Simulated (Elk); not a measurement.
# Cost against accuracy in the optics of PbI2

Aim: to see which settings the spectrum of PbI2 depends on, and what each costs.

Main program and level: Elk 11.2.3 (patched build); DFT, LDA, all-electron APW+lo, Dirac cores, scalar-relativistic bands, independent-particle optical response without local fields.

## (1) Set-up

The structure is trigonal, space group P-3m1 (No. 164). Conventional cell: a = 4.555 Å, b = 4.555 Å, c = 6.977 Å, α = 90.00°, β = 90.00°, γ = 120.00°. Nearest to Pb lie 6 I at 3.21 Å. I has 3 Pb at 3.21 Å nearest. Farther neighbours and most contacts between anions are not listed.

## (2) Ground state

The self-consistent density comes first; it also tells whether there is a gap, which decides the occupations and the need for a Drude term.

This step: DFT, LDA, all-electron APW+lo, Dirac cores, scalar-relativistic bands, ground state (Elk 11.2.3 (patched build)).

File elk.in:

```
tasks
  0
  120

xctype
  3

nempty
  9

lorbcnd
  .true.

rgkmax
  7.0

swidth
  0.0018375

maxscl
  100

epsengy
  1e-05

sppath
  './'

avec
  8.607702497629 0.000000000000 0.000000000000
  -4.303851248814 7.454489031165 0.000000000000
  0.000000000000 0.000000000000 13.184619171514

atoms
  2
  'Pb.in'
  1
  0.000000000000 0.000000000000 0.000000000000   0.000 0.000 0.000
  'I.in'
  2
  0.666666666667 0.333333333333 0.735000000000   0.000 0.000 0.000
  0.333333333333 0.666666666667 0.265000000000   0.000 0.000 0.000

ngridk
  9 9 4
```

Run with:

```console
> OMP_NUM_THREADS=4 elk
```

Numbers of over 12 decimals in the logs are rounded to 6 here.

What it wrote:

```text
┌─────────────────────────┐
│ Elk code version 11.2.3 │
└─────────────────────────┘

All units are atomic (Hartree, Bohr, etc.)

┌─────────────────────────────────────────────────┐
│ Ground-state run starting from atomic densities │
└─────────────────────────────────────────────────┘

Lattice vectors :
   8.607702498       0.000000000       0.000000000
  -4.303851249       7.454489031       0.000000000
   0.000000000       0.000000000       13.18461917

Reciprocal lattice vectors :
  0.7299491716      0.4214363507      -0.000000000
[...]
species : 2 (I)
   atom 1                    :    50.90748561     (  0.1975002544E-03)
   atom 2                    :    50.90748561     (  0.1975002544E-03)
 total in muffin-tins        :    181.9935597
 total calculated charge     :    187.9981042
 total charge                :    188.0000000
 error                       :   0.1895770302E-02

┌──────────────────────────────┐
│ Self-consistent loop stopped │
└──────────────────────────────┘

Warning : core states of species 1 leak from the muffin-tin :   0.1177672582E-02

Warning : core states of species 2 leak from the muffin-tin :   0.1975002544E-03

Wrote STATE.OUT
[key lines of the parts left out:]
total energy                :     -35144.048693147
```

The job ended after 15 s (4 threads of Arm Neoverse V2, shared host; peak memory 0.16 GiB; 53 s of CPU time).

This step gave:

- total energy: -35144 Ha
- Fermi energy: 2.824 eV
- DOS at the Fermi level: 2.18e-9 states/eV/cell
- gap on the k-mesh: 2.033 eV
- direct gap on the mesh: 2.033 eV

There is a gap, 2.03 eV on this mesh (points off the mesh can give less), so no carriers' term is needed.

## (3) Independent particles

With the density converged, the vertical transitions are summed over the zone.

This step: DFT, LDA, all-electron APW+lo, Dirac cores, scalar-relativistic bands, independent-particle optical response without local fields (Elk 11.2.3 (patched build)).

Changes to elk.in since step 2:

```diff
@@ -1,4 +1,7 @@
 tasks
-  0
-  120
+  121
+
+optcomp
+  1 1
+  3 3
 
@@ -17,9 +20,7 @@
 swidth
-  0.0018375
+  0.0055124
 
-maxscl
-  100
-
-epsengy
-  1e-05
+wplot
+  400 100 0
+  0.0 0.58799
```

Run with:

```console
> OMP_NUM_THREADS=4 elk
```

What it wrote:

```text
┌─────────────────────────────────┐
│ Elk code version 11.2.3 started │
└─────────────────────────────────┘

┌────────────────────┐
│ Current task : 121 │
└────────────────────┘

Info(dielectric):
 dielectric tensor written to EPSILON_ij.OUT
 optical conductivity written to SIGMA_ij.OUT
 for components
  i = 1, j = 1
  i = 3, j = 3

┌──────────────────┐
│ Elk code stopped │
└──────────────────┘
```

Elapsed: 1.5 s, on 4 threads; peak memory 0.05 GiB; 6.4 s of CPU time.

This step gave:

| Item | Value |
| --- | --- |
| electronic dielectric constant ε∞, mean over x, y and z (by symmetry where fewer were run) | 7.497 |

Sum at mesh points, not converged in k; values under the direct gap are tails of Lorentzian lines. Table of Im ε by photon energy; read off at these points:

```csv
photon energy (eV),E ∥ x,E ∥ z
0.00,0,0
0.50,0.0613,0.0528
1.00,0.138,0.119
1.50,0.260,0.226
2.00,0.521,0.546
2.50,1.67,1.77
3.00,7.23,4.41
3.50,15.5,11.0
4.00,17.6,15.6
4.08,17.9,17.4
4.24,14.9,19.3
4.50,9.31,13.2
5.00,5.60,7.42
5.50,3.06,3.20
6.00,2.11,1.74
6.50,2.28,1.19
7.00,2.56,1.72
7.50,5.18,3.93
8.00,3.31,4.43
8.50,2.89,3.83
9.00,2.64,3.31
9.50,2.18,3.12
10.00,2.26,2.49
10.50,2.14,2.27
11.00,2.00,1.82
11.50,1.73,1.54
12.00,1.25,1.12
12.50,0.853,0.809
13.00,0.647,0.616
13.50,0.629,0.625
14.00,0.561,0.489
14.50,0.545,0.568
15.00,0.592,0.542
15.50,0.684,0.506
```

## (4) RPA with local fields

The induced potential is part of this response.

This step: DFT, LDA, all-electron APW+lo, Dirac cores, scalar-relativistic bands, RPA, optical limit (Elk 11.2.3 (patched build)).

Changes to elk.in since step 3:

```diff
@@ -1,3 +1,9 @@
 tasks
-  121
+  320
+
+fxctype
+  1
+
+gmaxrf
+  2.0
```

Run with:

```console
> OMP_NUM_THREADS=4 elk
```

What it wrote:

```text
┌─────────────────────────────────┐
│ Elk code version 11.2.3 started │
└─────────────────────────────────┘

┌────────────────────┐
│ Current task : 320 │
└────────────────────┘

Info(tddftlr):
 Dielectric tensor written to EPSILON_TDDFT_ij.OUT
 Inverse written to EPSINV_TDDFT_ij.OUT
 Macroscopic part written to EPSM_TDDFT_ij.OUT
 for components
  i = 1, j = 1
  i = 3, j = 3

 Faraday angle parameters Δδ and Δβ written to FARADAY.OUT
 MOKE Kerr angle written to KERR_TDDFT.OUT
 Magnetic linear dichroism (MLD) spectrum written to MLD.OUT

 Note that the q-vector is zero and therefore the head of the
 tensor is a 3 × 3 matrix and the wings are 3 × ngrf matrices

┌──────────────────┐
│ Elk code stopped │
└──────────────────┘
```

The job ended after 6.8 min (4 threads; peak memory 0.37 GiB; 26 min of CPU time).

Numbers from this step:

```
electronic dielectric constant ε∞, mean over x, y and z (by symmetry where fewer were run) : 6.022
```

The runs together, line E ∥ x. Im ε, E ∥ x against photon energy; read off at these points:

```csv
photon energy (eV),base run,RPA with local fields
0.00,0,-
0.50,0.0613,0.0504
1.00,0.138,0.113
1.50,0.260,0.213
2.00,0.521,0.423
2.50,1.67,1.35
3.00,7.23,5.62
3.50,15.5,12.3
4.00,17.6,14.1
4.08,17.9,15.0
4.12,17.6,15.1
4.50,9.31,9.10
5.00,5.60,6.19
5.50,3.06,3.27
6.00,2.11,1.96
6.50,2.28,1.65
7.00,2.56,1.51
7.50,5.18,2.97
8.00,3.31,2.42
8.50,2.89,2.09
9.00,2.64,1.94
9.50,2.18,1.66
10.00,2.26,1.60
10.50,2.14,1.39
11.00,2.00,1.42
11.50,1.73,1.36
12.00,1.25,1.63
12.50,0.853,1.27
13.00,0.647,0.787
13.50,0.629,0.677
14.00,0.561,0.528
14.50,0.545,0.492
15.00,0.592,0.439
15.50,0.684,0.408
```

ε∞ goes from 7.50 to 6.02, at 26 times the base run's time with the bands' step included (this step alone took 6.8 min, against 1.5 s).

## (5) Bootstrap kernel

The bootstrap kernel takes its long-range strength from the dielectric function itself, with no typed parameter.

This step: DFT, LDA, all-electron APW+lo, Dirac cores, scalar-relativistic bands, linear-response TDDFT with the bootstrap kernel, optical limit (Elk 11.2.3 (patched build)).

Changes to elk.in since step 4:

```diff
@@ -4,3 +4,3 @@
 fxctype
-  1
+  210
```

Run with:

```console
> OMP_NUM_THREADS=4 elk
```

What it wrote:

```text
┌─────────────────────────────────┐
│ Elk code version 11.2.3 started │
└─────────────────────────────────┘

┌────────────────────┐
│ Current task : 320 │
└────────────────────┘
Info(tddftlr): done 10 bootstrap iterations
 head of matrix v⁻¹⸍² f_xc v⁻¹⸍² :   0.1169374678
  multiplied by -4π gives α :   -1.469479559

Info(tddftlr):
 Dielectric tensor written to EPSILON_TDDFT_ij.OUT
 Inverse written to EPSINV_TDDFT_ij.OUT
 Macroscopic part written to EPSM_TDDFT_ij.OUT
 for components
  i = 1, j = 1
  i = 3, j = 3

 Faraday angle parameters Δδ and Δβ written to FARADAY.OUT
 MOKE Kerr angle written to KERR_TDDFT.OUT
 Magnetic linear dichroism (MLD) spectrum written to MLD.OUT

 Note that the q-vector is zero and therefore the head of the
 tensor is a 3 × 3 matrix and the wings are 3 × ngrf matrices

┌──────────────────┐
│ Elk code stopped │
└──────────────────┘
```

It took 7 min on 4 threads; peak memory 0.36 GiB.

Numbers from this step:

| Item | Value |
| --- | --- |
| electronic dielectric constant ε∞, mean over x, y and z (by symmetry where fewer were run) | 6.559 |

The runs together, line E ∥ x. Im ε, E ∥ x against photon energy; read off at these points:

```csv
photon energy (eV),RPA with local fields,bootstrap kernel
0.50,0.0504,0.0629
1.00,0.113,0.143
1.50,0.213,0.275
2.00,0.423,0.571
2.50,1.35,2.01
3.00,5.62,9.34
3.36,11.7,16.8
3.50,12.3,15.2
4.00,14.1,14.9
4.12,15.1,14.3
4.50,9.10,7.66
5.00,6.19,5.15
5.50,3.27,2.83
6.00,1.96,1.78
6.50,1.65,1.58
7.00,1.51,1.52
7.50,2.97,3.02
7.60,3.10,3.10
8.00,2.42,2.35
8.50,2.09,2.03
9.00,1.94,1.90
9.50,1.66,1.62
10.00,1.60,1.58
10.50,1.39,1.38
11.00,1.42,1.42
11.50,1.36,1.38
12.00,1.63,1.66
12.50,1.27,1.19
13.00,0.787,0.754
13.50,0.677,0.659
14.00,0.528,0.519
14.50,0.492,0.488
15.00,0.439,0.439
15.50,0.408,0.419
```

Against “RPA with local fields”: ε∞ goes from 6.02 to 6.56, at about the same cost with the bands' step included (this step alone took 7 min, against 6.8 min).

## (6) Ground state with PBE

The potential changes, so the ground state is converged anew from the last density.

This step: DFT, PBE, all-electron APW+lo, Dirac cores, scalar-relativistic bands, ground state (Elk 11.2.3 (patched build)).

Changes to elk.in since step 5:

```diff
@@ -1,16 +1,7 @@
 tasks
-  320
-
-fxctype
-  210
-
-gmaxrf
-  2.0
-
-optcomp
-  1 1
-  3 3
+  1
+  120
 
 xctype
-  3
+  20
 
@@ -26,7 +17,9 @@
 swidth
-  0.0055124
+  0.0018375
 
-wplot
-  400 100 0
-  0.0 0.58799
+maxscl
+  100
+
+epsengy
+  1e-05
```

Run with:

```console
> OMP_NUM_THREADS=4 elk
```

What it wrote:

```text
266505350E-11
 total energy                :     -35160.147324486

Density of states at Fermi energy :   0.5918343648E-07
 (states/Hartree/unit cell)

Estimated indirect band gap :   0.7478886676E-01
 from k-point 32 to k-point 32
Estimated direct band gap   :   0.7478886676E-01
 at k-point 32

Charges :
 core                        :    140.0000000
 valence                     :    48.00000000
 interstitial                :    6.006270434
 muffin-tins (core leakage)
  species : 1 (Pb)
[...]
species : 2 (I)
   atom 1                    :    50.92079579     (  0.2000604674E-03)
   atom 2                    :    50.92079579     (  0.2000604674E-03)
 total in muffin-tins        :    182.0019695
 total calculated charge     :    187.9980980
 total charge                :    188.0000000
 error                       :   0.1902012655E-02

┌──────────────────────────────┐
│ Self-consistent loop stopped │
└──────────────────────────────┘

Warning : core states of species 1 leak from the muffin-tin :   0.1168403166E-02

Warning : core states of species 2 leak from the muffin-tin :   0.2000604674E-03

Wrote STATE.OUT
[key lines of the parts left out:]
total energy                :     -35166.854946476
```

It took 18 s on 4 threads; peak memory 0.17 GiB; 63 s of CPU time.

Numbers from this step:

```
total energy           : -35167 Ha
Fermi energy           : 3.142 eV
DOS at the Fermi level : 2.01e-9 states/eV/cell
gap on the k-mesh      : 2.211 eV
direct gap on the mesh : 2.211 eV
```

With PBE the gap on the mesh is 2.21 eV, against 2.03 eV in the first ground state.

## (7) Functional PBE

Another local or semilocal functional on the same cell shows how much of the result is the choice of functional.

This step: DFT, PBE, all-electron APW+lo, Dirac cores, scalar-relativistic bands, independent-particle optical response without local fields (Elk 11.2.3 (patched build)).

Changes to elk.in since step 6:

```diff
@@ -1,4 +1,7 @@
 tasks
-  1
-  120
+  121
+
+optcomp
+  1 1
+  3 3
 
@@ -17,9 +20,7 @@
 swidth
-  0.0018375
+  0.0055124
 
-maxscl
-  100
-
-epsengy
-  1e-05
+wplot
+  400 100 0
+  0.0 0.58799
```

Run with:

```console
> OMP_NUM_THREADS=4 elk
```

What it wrote:

```text
┌─────────────────────────────────┐
│ Elk code version 11.2.3 started │
└─────────────────────────────────┘

Info(readinput): the functional depends on the density's gradient
 muffin-tin radial points multiplied by    2.00000
 (not where nrmtscf is given)

┌────────────────────┐
│ Current task : 121 │
└────────────────────┘

Info(dielectric):
 dielectric tensor written to EPSILON_ij.OUT
 optical conductivity written to SIGMA_ij.OUT
 for components
  i = 1, j = 1
  i = 3, j = 3

┌──────────────────┐
│ Elk code stopped │
└──────────────────┘
```

It took 1.7 s on 4 threads; peak memory 0.06 GiB; 7.5 s of CPU time.

Read-outs, printed or worked out from the files:

* electronic dielectric constant ε∞, mean over x, y and z (by symmetry where fewer were run): 7.077

The runs together, line E ∥ x. The Im ε, E ∥ x by photon energy; read off at these points:

```csv
photon energy (eV),base run,functional PBE
0.00,0,0
0.50,0.0613,0.0520
1.00,0.138,0.116
1.50,0.260,0.213
2.00,0.521,0.399
2.50,1.67,0.988
3.00,7.23,4.12
3.50,15.5,14.5
4.00,17.6,15.7
4.08,17.9,16.4
4.20,16.0,17.2
4.50,9.31,11.1
5.00,5.60,6.68
5.50,3.06,3.44
6.00,2.11,2.28
6.50,2.28,2.45
7.00,2.56,2.24
7.50,5.18,4.73
8.00,3.31,3.75
8.50,2.89,3.11
9.00,2.64,2.65
9.50,2.18,2.34
10.00,2.26,2.48
10.50,2.14,2.23
11.00,2.00,2.13
11.50,1.73,1.72
12.00,1.25,1.31
12.50,0.853,0.922
13.00,0.647,0.676
13.50,0.629,0.664
14.00,0.561,0.575
14.50,0.545,0.554
15.00,0.592,0.609
15.50,0.684,0.704
```

ε∞ goes from 7.50 to 7.08, at about the same cost with the bands' step included (this step alone took 1.7 s, against 1.5 s).

## (8) Ground state with TB-mBJ

This step: DFT, mBJ, all-electron APW+lo, Dirac cores, scalar-relativistic bands, ground state (Elk 11.2.3 (patched build)).

Changes to elk.in since step 7:

```diff
@@ -1,10 +1,10 @@
 tasks
-  121
-
-optcomp
-  1 1
-  3 3
+  1
+  120
 
 xctype
-  20
+  100 208 12
+
+metagga
+  .true.
 
@@ -20,7 +20,9 @@
 swidth
-  0.0055124
+  0.0018375
 
-wplot
-  400 100 0
-  0.0 0.58799
+maxscl
+  100
+
+epsengy
+  1e-05
```

Run with:

```console
> OMP_NUM_THREADS=4 elk
```

What it wrote:

```text
6E-07
 (states/Hartree/unit cell)

Estimated indirect band gap :   0.8150832378E-01
 from k-point 32 to k-point 32
Estimated direct band gap   :   0.8150832378E-01
 at k-point 32

Charges :
 core                        :    140.0000000
 valence                     :    48.00000000
 interstitial                :    5.996206018
 muffin-tins (core leakage)
  species : 1 (Pb)
   atom 1                    :    80.15950316     (  0.1168123420E-02)
  species : 2 (I)
   atom 1                    :    50.92214541     (  0.2003599816E-03)
[...]
atom 1                    :    51.01735271     (  0.1919770885E-03)
   atom 2                    :    51.01735271     (  0.1919770885E-03)
 total in muffin-tins        :    182.1366401
 total calculated charge     :    187.9980973
 total charge                :    188.0000000
 error                       :   0.1902678246E-02

Tran-Blaha '09 constant c :    1.250034780

┌──────────────────────────────┐
│ Self-consistent loop stopped │
└──────────────────────────────┘

Warning : core states of species 1 leak from the muffin-tin :   0.1108854980E-02

Warning : core states of species 2 leak from the muffin-tin :   0.1919770885E-03

Wrote STATE.OUT
[key lines of the parts left out:]
total energy                :     -34412.598181215
```

Elapsed: 2.2 min, on 4 threads; peak memory 0.42 GiB.

Numbers from this step:

| Property | Result |
| --- | --- |
| Fermi energy | 3.425 eV |
| DOS at the Fermi level | 2.00e-9 states/eV/cell |
| gap on the k-mesh | 2.951 eV |
| direct gap on the mesh | 2.951 eV |

With TB-mBJ the gap on the mesh is 2.95 eV, against 2.03 eV in the first ground state.

## (9) Functional TB-mBJ

The TB-mBJ potential is a meta-GGA potential fitted to gaps; it has no energy functional, so it serves for bands and spectra only.

This step: DFT, mBJ, all-electron APW+lo, Dirac cores, scalar-relativistic bands, independent-particle optical response without local fields (Elk 11.2.3 (patched build)).

Changes to elk.in since step 8:

```diff
@@ -1,4 +1,7 @@
 tasks
-  1
-  120
+  121
+
+optcomp
+  1 1
+  3 3
 
@@ -20,9 +23,7 @@
 swidth
-  0.0018375
+  0.0055124
 
-maxscl
-  100
-
-epsengy
-  1e-05
+wplot
+  400 100 0
+  0.0 0.58799
```

Run with:

```console
> OMP_NUM_THREADS=4 elk
```

What it wrote:

```text
┌─────────────────────────────────┐
│ Elk code version 11.2.3 started │
└─────────────────────────────────┘

Info(readinput): parameters set by metagga option
 lmaxi : 2
 gmaxvr :    16.00000000
 nrmtscf :    3.000000000
 msmgmt : 4
 epspot :    1000000.000
 epsengy :   0.1000000000E-05
 rminall :   0.1000000000E-04

┌────────────────────┐
│ Current task : 121 │
└────────────────────┘

Info(dielectric):
 dielectric tensor written to EPSILON_ij.OUT
 optical conductivity written to SIGMA_ij.OUT
 for components
  i = 1, j = 1
  i = 3, j = 3

┌──────────────────┐
│ Elk code stopped │
└──────────────────┘
```

It took 2 s on 4 threads; peak memory 0.1 GiB.

Numbers from this step:

- electronic dielectric constant ε∞, mean over x, y and z (by symmetry where fewer were run): 5.698

TB-mBJ gaps from this build of Elk lie 0.1 to 0.25 eV off published all-electron values in test cases.

The runs together, line E ∥ x. Im ε, E ∥ x against photon energy; read off at these points:

```csv
photon energy (eV),base run,functional TB-mBJ
0.00,0,0
0.50,0.0613,0.0281
1.00,0.138,0.0606
1.50,0.260,0.104
2.00,0.521,0.171
2.50,1.67,0.296
3.00,7.23,0.617
3.50,15.5,2.29
4.00,17.6,9.65
4.08,17.9,10.6
4.50,9.31,13.0
4.84,7.16,14.5
5.00,5.60,12.1
5.50,3.06,6.67
6.00,2.11,3.35
6.50,2.28,2.08
7.00,2.56,2.17
7.50,5.18,1.84
8.00,3.31,3.85
8.20,3.25,4.78
8.50,2.89,3.80
9.00,2.64,3.18
9.50,2.18,2.72
10.00,2.26,2.57
10.50,2.14,2.88
11.00,2.00,2.71
11.50,1.73,2.27
12.00,1.25,1.52
12.50,0.853,1.21
13.00,0.647,0.892
13.50,0.629,0.790
14.00,0.561,0.646
14.50,0.545,0.661
15.00,0.592,0.576
15.50,0.684,0.635
```

ε∞ goes from 7.50 to 5.70, at 8.3 times the base run's time with the bands' step included (this step alone took 2 s, against 1.5 s).

## (10) RPA with local fields, TB-mBJ

Local fields let the induced charge screen the field inside the cell, which as a rule lowers ε, most along directions where the density is uneven.

This step: DFT, mBJ, all-electron APW+lo, Dirac cores, scalar-relativistic bands, RPA, optical limit (Elk 11.2.3 (patched build)).

Changes to elk.in since step 9:

```diff
@@ -1,3 +1,9 @@
 tasks
-  121
+  320
+
+fxctype
+  1
+
+gmaxrf
+  2.0
```

Run with:

```console
> OMP_NUM_THREADS=4 elk
```

What it wrote:

```text
┌─────────────────────────────────┐
│ Elk code version 11.2.3 started │
└─────────────────────────────────┘

Info(readinput): parameters set by metagga option
 lmaxi : 2
 gmaxvr :    16.00000000
 nrmtscf :    3.000000000
 msmgmt : 4
 epspot :    1000000.000
 epsengy :   0.1000000000E-05
 rminall :   0.1000000000E-04

┌────────────────────┐
│ Current task : 320 │
└────────────────────┘
```

Elapsed: 8.8 min, on 4 threads; peak memory 0.28 GiB.

The run was cut off at its time limit.

## (11) Bootstrap kernel, TB-mBJ

This step: DFT, mBJ, all-electron APW+lo, Dirac cores, scalar-relativistic bands, linear-response TDDFT with the bootstrap kernel, optical limit (Elk 11.2.3 (patched build)).

Changes to elk.in since step 10:

```diff
@@ -4,3 +4,3 @@
 fxctype
-  1
+  210
```

Run with:

```console
> OMP_NUM_THREADS=4 elk
```

What it wrote:

```text
┌─────────────────────────────────┐
│ Elk code version 11.2.3 started │
└─────────────────────────────────┘

Info(readinput): parameters set by metagga option
 lmaxi : 2
 gmaxvr :    16.00000000
 nrmtscf :    3.000000000
 msmgmt : 4
 epspot :    1000000.000
 epsengy :   0.1000000000E-05
 rminall :   0.1000000000E-04

Info(elk): several copies of Elk may be running in this path
(this could be intentional, or result from a previous crash,
 or arise from an incorrect MPI compilation)

┌────────────────────┐
│ Current task : 320 │
└────────────────────┘
```

Run time: 8.8 min. Hardware: 4 threads; peak memory 0.28 GiB.

The run was cut off at its time limit.

[end of part 1 of 2]

[Machine, clock and banner lines and Python warnings are left out of the logs.]

[Logs are printed without paths, hosts, clocks, repeated set-up lines and the standing remarks that a program may print on its own settings, such as how far it seeks lower states.]

[Hosts, paths, dates, database ids (printed as entryN), source tags and the programs' standing remarks are cut or masked in the printed files.]
